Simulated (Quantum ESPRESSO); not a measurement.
# ZrO2, tetragonal: the electronic dielectric constant against pressure

How does ε∞, from linear response (ph.x, fixed occupations, ions clamped), follow the pressure? The symmetry of the cell is held, so distortions that would lower it, which this phase may prefer, aren't tested.

Calculated with Quantum ESPRESSO 7.5, PBEsol, GBRV 1.5 ultrasoft potentials, cutoff 680 eV, Fermi–Dirac smearing 0.02 eV, k-mesh 8×8×6, no spin polarisation, no spin-orbit coupling.

Reference cell, relaxed at zero pressure with PBEsol (P4_2/nmc): a = 3.5839 Å, b = 3.5839 Å, c = 5.1760 Å, α = 90.00°, β = 90.00°, γ = 90.00°.

```
atom       x       y       z
  Zr  0.0000  0.0000  0.0000
  Zr  0.5000  0.5000  0.5000
   O  0.0000  0.5000  0.2016
   O  0.0000  0.5000  0.7016
   O  0.5000  0.0000  0.2984
   O  0.5000  0.0000  0.7984
```

```
pressure (GPa)  V (Å³/atom)   ε_xx   ε_yy   ε_zz   mean  gap (eV)
            −4       11.342  5.782  5.782  5.089  5.551     3.993
             0       11.080  5.782  5.782  5.175  5.580     4.005
             5       10.806  5.780  5.780  5.272  5.611     4.006
            15       10.362  5.775  5.775  5.440  5.664     3.946
            20       10.176  5.772  5.772  5.515  5.687     3.897
            30        9.853  5.767  5.767  5.658  5.731     3.740
```

**Question.** Give the mean ε∞ and the long-wavelength refractive index at x = 10, a row left out above (x is the first column).

Least squares with ε = e0 + e1 x + e2 x² gives e0 = 5.5788, e1 = 0.0063707 and e2 = −4.405e-05. At x = 10 this is 5.638, so n = √ε = 2.374 as an average over directions. The run itself gives 5.638, so the estimate misses by 0.000, a rounding's worth.

Along the table the mean ε∞ doesn't follow the smallest gap simply. Semilocal functionals tend to give ε∞ too large, the k-mesh wasn't converged for it (a zone-centred mesh of this size overestimates it where the gap is small), and polar lattice vibrations add to the static constant, which isn't calculated here.

Measured cost of this study's runs, whether or not they are used above (Quantum ESPRESSO's pw.x, PBEsol, ZrO2, 6 atoms, k-mesh 8×8×6, cutoff 680.3 eV), all on 8 MPI ranks of Arm Neoverse V1, shared host:

| run | runs | wall time |
| --- | --- | --- |
| cell relaxation | 1 | 32 s |
| cell relaxation, bands at fixed density and linear response | 7 | 3.3 to 4.9 min each |

[Logs are printed without paths, hosts, clocks, repeated set-up lines and the standing remarks that a program may print on its own settings, such as how far it seeks lower states.]
